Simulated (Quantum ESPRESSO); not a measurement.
# Monolayer T-CdI2, strain +3 %: surface electronic structure

Wanted: the bands by layer, the work function or ionisation potential, and valence spectra of monolayer T-CdI2, strain +3 %. Spin–orbit coupling is left out of the bands unless a step names it.

Method: DFT, PBEsol, plane waves, ultrasoft GBRV pseudopotentials, scalar-relativistic, in Quantum ESPRESSO 7.5.

Most raw output is cut from this account.

## 1. Starting point

The cell holds 3 atoms: 2 I and 1 Cd. Its edges and angles: a = 4.371 Å, b = 4.371 Å, c = 18.419 Å, α = 90.0°, β = 90.0°, γ = 120.0°. It derives from CdI2. How the cell was made: sheets cut from a layered crystal; 1 sheet; biaxial strain (%): 3. Regions: L1, 1 atom (1 I); L2, 1 atom (1 Cd); L3, 1 atom (1 I). Vacuum lies along c.

## 2. Relaxation

Levels and vacuum steps follow bond lengths, so the atoms are relaxed first. A dispersion term is on.

Input file relax.in:

```
&control
  calculation = 'relax'
  prefix = 'pes'
  outdir = './tmp'
  pseudo_dir = './pp'
  tprnfor = .true.
  nstep = 45
  forc_conv_thr = 0.00117
/
&system
  ibrav = 0
  nat = 3
  ntyp = 2
  ecutwfc = 40.0
  ecutrho = 200.0
  occupations = 'smearing'
  nbnd = 21
  smearing = 'fd'
  degauss = 0.00147
  vdw_corr = 'dft-d3'
  dftd3_version = 4
/
&electrons
  conv_thr = 1.8e-08
  mixing_beta = 0.3
  electron_maxstep = 120
  mixing_mode = 'local-TF'
/
&ions
/
ATOMIC_SPECIES
I 126.9045 i_pbesol_v1.uspp.F.UPF
Cd 112.4140 cd_pbesol_v1.uspp.F.UPF
CELL_PARAMETERS angstrom
 4.371320000 0.000000000 0.000000000
 -2.185660000 3.785674168 0.000000000
 0.000000000 0.000000000 18.418525600
ATOMIC_POSITIONS crystal
I 0.333333333 0.666666667 0.592801283
Cd 0.000000000 0.000000000 0.500000000
I 0.666666667 0.333333333 0.407198717
K_POINTS automatic
6 6 1 0 0 0
```

On the command line:

```console
$ OMP_NUM_THREADS=1 mpirun -n 4 pw.x -nk 4 -in relax.in > relax.out
```

Elapsed: 1.7 min, on 4 MPI ranks of Intel Xeon at 2.70GHz, shared host; 6.7 min of CPU time.

Relaxation path:

```
step  energy less that of the first step (eV)  largest force (eV/Å)
   1                                   0.0000                0.3568
   2                                  -0.0050                0.3265
   3                                  -0.0100                0.2923
   4                                  -0.0165                0.2397
   5                                  -0.0237                0.1581
   6                                  -0.0289                0.0315
   7                                  -0.0291                0.0005
```

The atoms that moved most (Å):

```csv
atom,dx,dy,dz,length
I3,0.000,0.000,0.080,0.080
I1,0.000,0.000,-0.080,0.080
```

The relaxed structure:

```xyz
3
Lattice="4.3713 0.0000 0.0000 -2.1857 3.7857 0.0000 0.0000 0.0000 18.4185" Properties=species:S:1:pos:R:3
I     0.0000    2.5238   10.8388
Cd    0.0000    0.0000    9.2093
I     2.1857    1.2619    7.5797
```

Numbers from this step:

| Quantity | Value |
| --- | --- |
| free energy | -3332.0677 eV |
| Fermi energy | -1.949 eV |
| gap on the k-mesh | 2.576 eV |

The relaxation ends 9.7 meV an atom lower, with a largest force of 4.6e-4 eV/Å.

## 3. Self-consistent run

The self-consistent run comes first.

Input file scf.in:

```
&control
  calculation = 'scf'
  prefix = 'pes'
  outdir = './tmp'
  pseudo_dir = './pp'
  tprnfor = .true.
/
&system
  ibrav = 0
  nat = 3
  ntyp = 2
  ecutwfc = 40.0
  ecutrho = 200.0
  occupations = 'smearing'
  nbnd = 21
  smearing = 'fd'
  degauss = 0.00147
/
&electrons
  conv_thr = 1.8e-08
  mixing_beta = 0.3
  electron_maxstep = 120
  mixing_mode = 'local-TF'
/
ATOMIC_SPECIES
I 126.9045 i_pbesol_v1.uspp.F.UPF
Cd 112.4140 cd_pbesol_v1.uspp.F.UPF
CELL_PARAMETERS angstrom
 4.371320190 0.000000000 0.000000000
 -2.185660090 3.785672570 0.000000000
 0.000000000 0.000000000 18.418527020
ATOMIC_POSITIONS crystal
I 0.333333330 0.666666670 0.588472100
Cd 0.000000000 0.000000000 0.500000000
I 0.666666670 0.333333330 0.411527900
K_POINTS automatic
6 6 1 0 0 0
```

On the command line:

```console
$ OMP_NUM_THREADS=1 mpirun -n 4 pw.x -nk 4 -in scf.in > scf.out
```

It took 25 s on 4 MPI ranks.

Numbers from this step:

```
free energy : -3331.4780 eV
```

## 4. Planar potential and vacuum level

pp.x writes the bare plus Hartree potential and average.x takes its planar mean, whose flat part in the vacuum is the vacuum level.

Input file pp.in:

```
&inputpp
  prefix = 'pes'
  outdir = './tmp'
  filplot = 'v.dat'
  plot_num = 11
/
```

Input file average.in:

```
1
v.dat
1.0
400
3
3.779
```

On the command line:

```console
$ OMP_NUM_THREADS=1 pp.x -in pp.in > pp.out
$ OMP_NUM_THREADS=1 average.x < average.in > average.out
```

The job ended after 4.2 s (1 MPI rank).

Numbers from this step:

| Quantity | Value |
| --- | --- |
| ionisation potential, upper face | 6.523 eV |
| upper vacuum level less the lowest empty level (Kohn–Sham affinity) | 3.948 eV |
| ionisation potential, lower face | 6.523 eV |

From the valence-band maximum. The planar mean, electrostatic potential by z:

```csv
z (Å),"planar mean, electrostatic potential (eV)"
0,6.52
1,6.52
2,6.52
3,6.52
4,6.52
5,6.50
6,6.07
7,-2.09
8,-6.07
9,-2.97
10,-1.72
11,-8.32
12,4.95
13,6.44
14,6.52
15,6.52
16,6.52
17,6.52
18,6.52
```

## 5. Bands by layer

The bands are solved at chosen points on the fixed potential, and their plane-wave coefficients give each state's share by layer.

Input file bands.in:

```
&control
  calculation = 'bands'
  prefix = 'pes'
  outdir = './tmp'
  pseudo_dir = './pp'
  verbosity = 'high'
/
&system
  ibrav = 0
  nat = 3
  ntyp = 2
  ecutwfc = 40.0
  ecutrho = 200.0
  occupations = 'smearing'
  nbnd = 21
  smearing = 'fd'
  degauss = 0.00147
/
&electrons
  conv_thr = 1.8e-08
  mixing_beta = 0.3
  electron_maxstep = 120
  mixing_mode = 'local-TF'
  diago_full_acc = .true.
/
ATOMIC_SPECIES
I 126.9045 i_pbesol_v1.uspp.F.UPF
Cd 112.4140 cd_pbesol_v1.uspp.F.UPF
CELL_PARAMETERS angstrom
 4.371320190 0.000000000 0.000000000
 -2.185660090 3.785672570 0.000000000
 0.000000000 0.000000000 18.418527020
ATOMIC_POSITIONS crystal
I 0.333333330 0.666666670 0.588472100
Cd 0.000000000 0.000000000 0.500000000
I 0.666666670 0.333333330 0.411527900
K_POINTS crystal
48
 0.33333333 0.33333333 0.00000000 1
 0.31666667 0.31666667 0.00000000 1
 0.30000000 0.30000000 0.00000000 1
 0.28333333 0.28333333 0.00000000 1
 0.26666667 0.26666667 0.00000000 1
 0.25000000 0.25000000 0.00000000 1
 ! [... 40 more points ...]
 0.36666667 0.26666667 0.00000000 1
 0.35000000 0.30000000 0.00000000 1
```

On the command line:

```console
$ OMP_NUM_THREADS=1 mpirun -n 4 pw.x -nk 4 -in bands.in > bands.out
```

Elapsed: 43 s, on 4 MPI ranks.

A(k,E), total over k along the path and E. Zero: valence-band maximum.

Ten even steps from '0' (0.0 eV⁻¹) to '9' (5.3 eV⁻¹), each cell a mean:
```
001234532479998532100000012100
000000025310001112222222210000
000000000121012211000000000000
000000000001210000000000000000
211112222000000011000000000012
001110000222222211222100122210
000000000000000000000122100000
000000000000000000000000000000
000000000000000000000000000000
000000000000000000000000000000
122222234556765333344444443221
433334554687778875211111112334
001221135300000233555554432100
333234420000000002210011123333
544321000000000000022211122345
000000122222222222200011110000
222222100000000000022222222222
000000000000000000000000000000
000000000000000000000000000000
000000000000000000000000000000
000000000000000000000000000000
000000000000000000000000000000
```
Columns: k along the path (Å⁻¹) from 0 to 2.27; rows upwards: E (eV) from -6.75 to 6.16.

A(k,E), top over k along the path and E. Zero: valence-band maximum.

Ten even steps from '_' (0.00 eV⁻¹) to '@' (1.45 eV⁻¹), each cell a mean:
```
____..::--==++--::--++######**==--::..____________..::..____
______________::==--..______......::::::::::::::::::________
__________________..::..__..::::....________________________
______________________..::..________________________________
::................______________..______________________..::
____......________..::......::........::::..____..::::::..__
__________________________________________....::..__________
____________________________________________________________
____________________________________________________________
____________________________________________________________
::::----------==++**##%%%%%%**++======++++********++----::::
++====--==++****++**@@@@%%@@@@@@%%**--::..........::--====++
____::----::..--++--__________::----++******++++==----..____
====------==++--__________________::::..____......----======
++++==----..__________________________::::::::....::--==++++
____________..::::::::::::::::::::::..______........________
::::::::::..__________________________..::::::::::::::::::::
____________________________________________________________
____________________________________________________________
____________________________________________________________
____________________________________________________________
____________________________________________________________
```
Columns: k along the path (Å⁻¹) from 0 to 2.27; rows upwards: E (eV) from -6.75 to 6.16.

A(k,E), middle over k along the path and E. Zero: valence-band maximum.

Values in eV⁻¹, 12 rows by 16 columns, each cell a mean:
```
0.05 0.17 0.23 0.34 0.33 0.40 0.56 0.50 0.24 0.14 0.11 0.09 0.08 0.12 0.11 0.04
0.01 0.01 0.01 0.02 0.04 0.11 0.11 0.11 0.12 0.09 0.04 0.03 0.04 0.01 0.01 0.01
0.20 0.20 0.20 0.24 0.22 0.15 0.04 0.09 0.20 0.22 0.11 0.02 0.01 0.04 0.17 0.20
0.01 0.02 0.02 0.02 0.02 0.08 0.18 0.14 0.03 0.03 0.13 0.20 0.21 0.18 0.04 0.02
0.01 0.01 0.01 0.01 0.01 0.01 0.01 0.01 0.01 0.01 0.01 0.01 0.01 0.01 0.01 0.01
0.06 0.08 0.08 0.09 0.10 0.11 0.14 0.12 0.07 0.07 0.09 0.10 0.11 0.10 0.08 0.06
0.12 0.10 0.11 0.15 0.26 0.26 0.20 0.24 0.30 0.25 0.21 0.19 0.18 0.14 0.11 0.12
0.29 0.27 0.25 0.24 0.07 0.02 0.01 0.01 0.04 0.14 0.14 0.09 0.09 0.14 0.24 0.29
0.08 0.11 0.17 0.22 0.23 0.23 0.23 0.23 0.23 0.23 0.19 0.16 0.13 0.13 0.10 0.08
0.14 0.11 0.04 0.02 0.01 0.01 0.01 0.01 0.01 0.01 0.03 0.12 0.17 0.17 0.15 0.14
0.00 0.00 0.00 0.00 0.00 0.00 0.00 0.00 0.00 0.00 0.00 0.01 0.01 0.01 0.01 0.00
0.00 0.00 0.00 0.00 0.00 0.00 0.00 0.00 0.00 0.00 0.00 0.05 0.07 0.06 0.04 0.00
```
Columns: k along the path (Å⁻¹) from 0 to 2.27; rows upwards: E (eV) from -6.75 to 6.16.

Peaks of A(k,E) at the labelled points: for each region the eleven nearest the zero at most, each over 6 % of that point's highest, and the highest may be left out; weight and spread sum the levels within three half widths or 0.3 eV, so near peaks share levels. Peaks of the spectral function, the first 40 of 60 rows:

```csv
point,weight on,E (eV),A (1/eV),weight near the peak,rms spread of levels (eV)
K,total,-3.63,4.013,1,0
K,total,-2.21,8.105,2,0
K,total,-1.77,4.253,1,0
K,total,-0.35,7.99,2,0
K,total,3.31,3.98,1,0
K,top,-3.63,0.872,0.216,0
K,top,-2.21,2.32,0.57,0
K,top,-1.77,1.53,0.365,0
K,top,-0.35,2.607,0.653,0
K,top,3.31,1.056,0.265,0
K,middle,-3.63,0.894,0.224,0
K,middle,-2.21,1.32,0.33,0
K,middle,-1.79,0.137,0.022,0
K,middle,-0.35,0.756,0.189,0
K,middle,3.31,0.97,0.244,0
Γ,total,-2.97,3.963,1,0
Γ,total,-0.49,5.813,3,0.079
Γ,total,-0.33,9.259,5,0.177
Γ,total,-0.05,8.671,4,0.141
Γ,total,2.75,4.014,1,0
Γ,total,4.33,4.033,1,0
Γ,total,5.85,5.385,4,0.098
Γ,total,6.07,12.2,4,0.098
Γ,top,-2.97,0.962,0.242,0
Γ,top,-0.33,3.095,1.656,0.174
Γ,top,-0.05,3.001,1.371,0.141
Γ,top,2.75,0.816,0.203,0
Γ,top,4.33,1.079,0.268,0
Γ,top,5.87,0.966,0.816,0.093
Γ,top,6.07,2.597,0.816,0.093
Γ,middle,-2.97,1.116,0.283,0
Γ,middle,-0.49,0.628,0.252,0.084
Γ,middle,-0.33,0.618,0.383,0.188
Γ,middle,-0.05,0.574,0.253,0.141
Γ,middle,2.75,0.938,0.235,0
Γ,middle,4.33,0.464,0.114,0
Γ,middle,6.07,2.908,0.751,0.034
M,total,-3.69,3.999,1,0
M,total,-2.67,4.042,1,0
M,total,-1.39,4.879,2,0.079
```

States with weight above 0.08 nearest the zero at K of the zone, within the window kept, -7.0 to 6.3 eV (levels that the program groups as degenerate share a row):

```csv
E (eV),"weight, total","weight, top","weight, middle"
-3.63,1.00,0.22,0.22
-2.20,2.00,0.57,0.33
-1.77,1.00,0.36,0.02
-0.35,2.00,0.65,0.19
3.32,1.00,0.27,0.24
```

States with weight above 0.08 nearest the zero at Γ of the zone, within the window kept, -7.0 to 6.3 eV (levels that the program groups as degenerate share a row):

| E (eV) | weight, total | weight, top | weight, middle |
| --- | --- | --- | --- |
| -2.97 | 1.00 | 0.24 | 0.28 |
| -0.50 | 1.00 | 0.28 | 0.13 |
| -0.33 | 2.00 | 0.68 | 0.12 |
| -0.05 | 2.00 | 0.70 | 0.13 |
| 2.75 | 1.00 | 0.20 | 0.23 |
| 4.33 | 1.00 | 0.27 | 0.11 |
| 5.85 | 1.00 | 0.17 | 0.02 |
| 6.07 | 2.00 | 0.32 | 0.70 |
| 6.09 | 1.00 | 0.33 | 0.03 |

States with weight above 0.08 nearest the zero at M of the zone, within the window kept, -7.0 to 6.3 eV (levels that the program groups as degenerate share a row):

```
E (eV)  weight, total  weight, top  weight, middle
 -6.98           1.00         0.06            0.62
 -3.69           1.00         0.23            0.21
 -2.67           1.00         0.31            0.12
 -1.39           1.00         0.30            0.11
 -1.24           1.00         0.31            0.14
 -0.24           1.00         0.29            0.12
 -0.10           1.00         0.39            0.03
  2.58           1.00         0.24            0.25
  5.17           1.00         0.29            0.11
```

## 6. Results

```json
{"ionisation potential": "6.52 eV", "electron affinity (Kohn–Sham)": "3.95 eV"}
```

**Reading.** The valence top of monolayer T-CdI2, strain +3 % lies 6.52 eV below the vacuum and the lowest empty level 3.95 eV. The gap on the path is indirect, from a point between Γ and M to M. The strain counts from the parent's lattice, not from this functional's own. Spin–orbit coupling is left out, which matters for the heavy atoms here. The affinity uses the Kohn–Sham gap, which is too small, so the true affinity is lower and the true ionisation potential usually higher.

[Logs are printed without paths, hosts, clocks, repeated set-up lines and the standing remarks that a program may print on its own settings, such as how far it seeks lower states.]

[Hosts, paths, dates, database ids (printed as entryN), source tags and the programs' standing remarks are cut or masked in the printed files.]

[Maps of the electrostatic potential energy from the unnamed code leave out the sawtooth potential of an applied field or a dipole correction, so their vacuum need not be flat; work functions include it.]
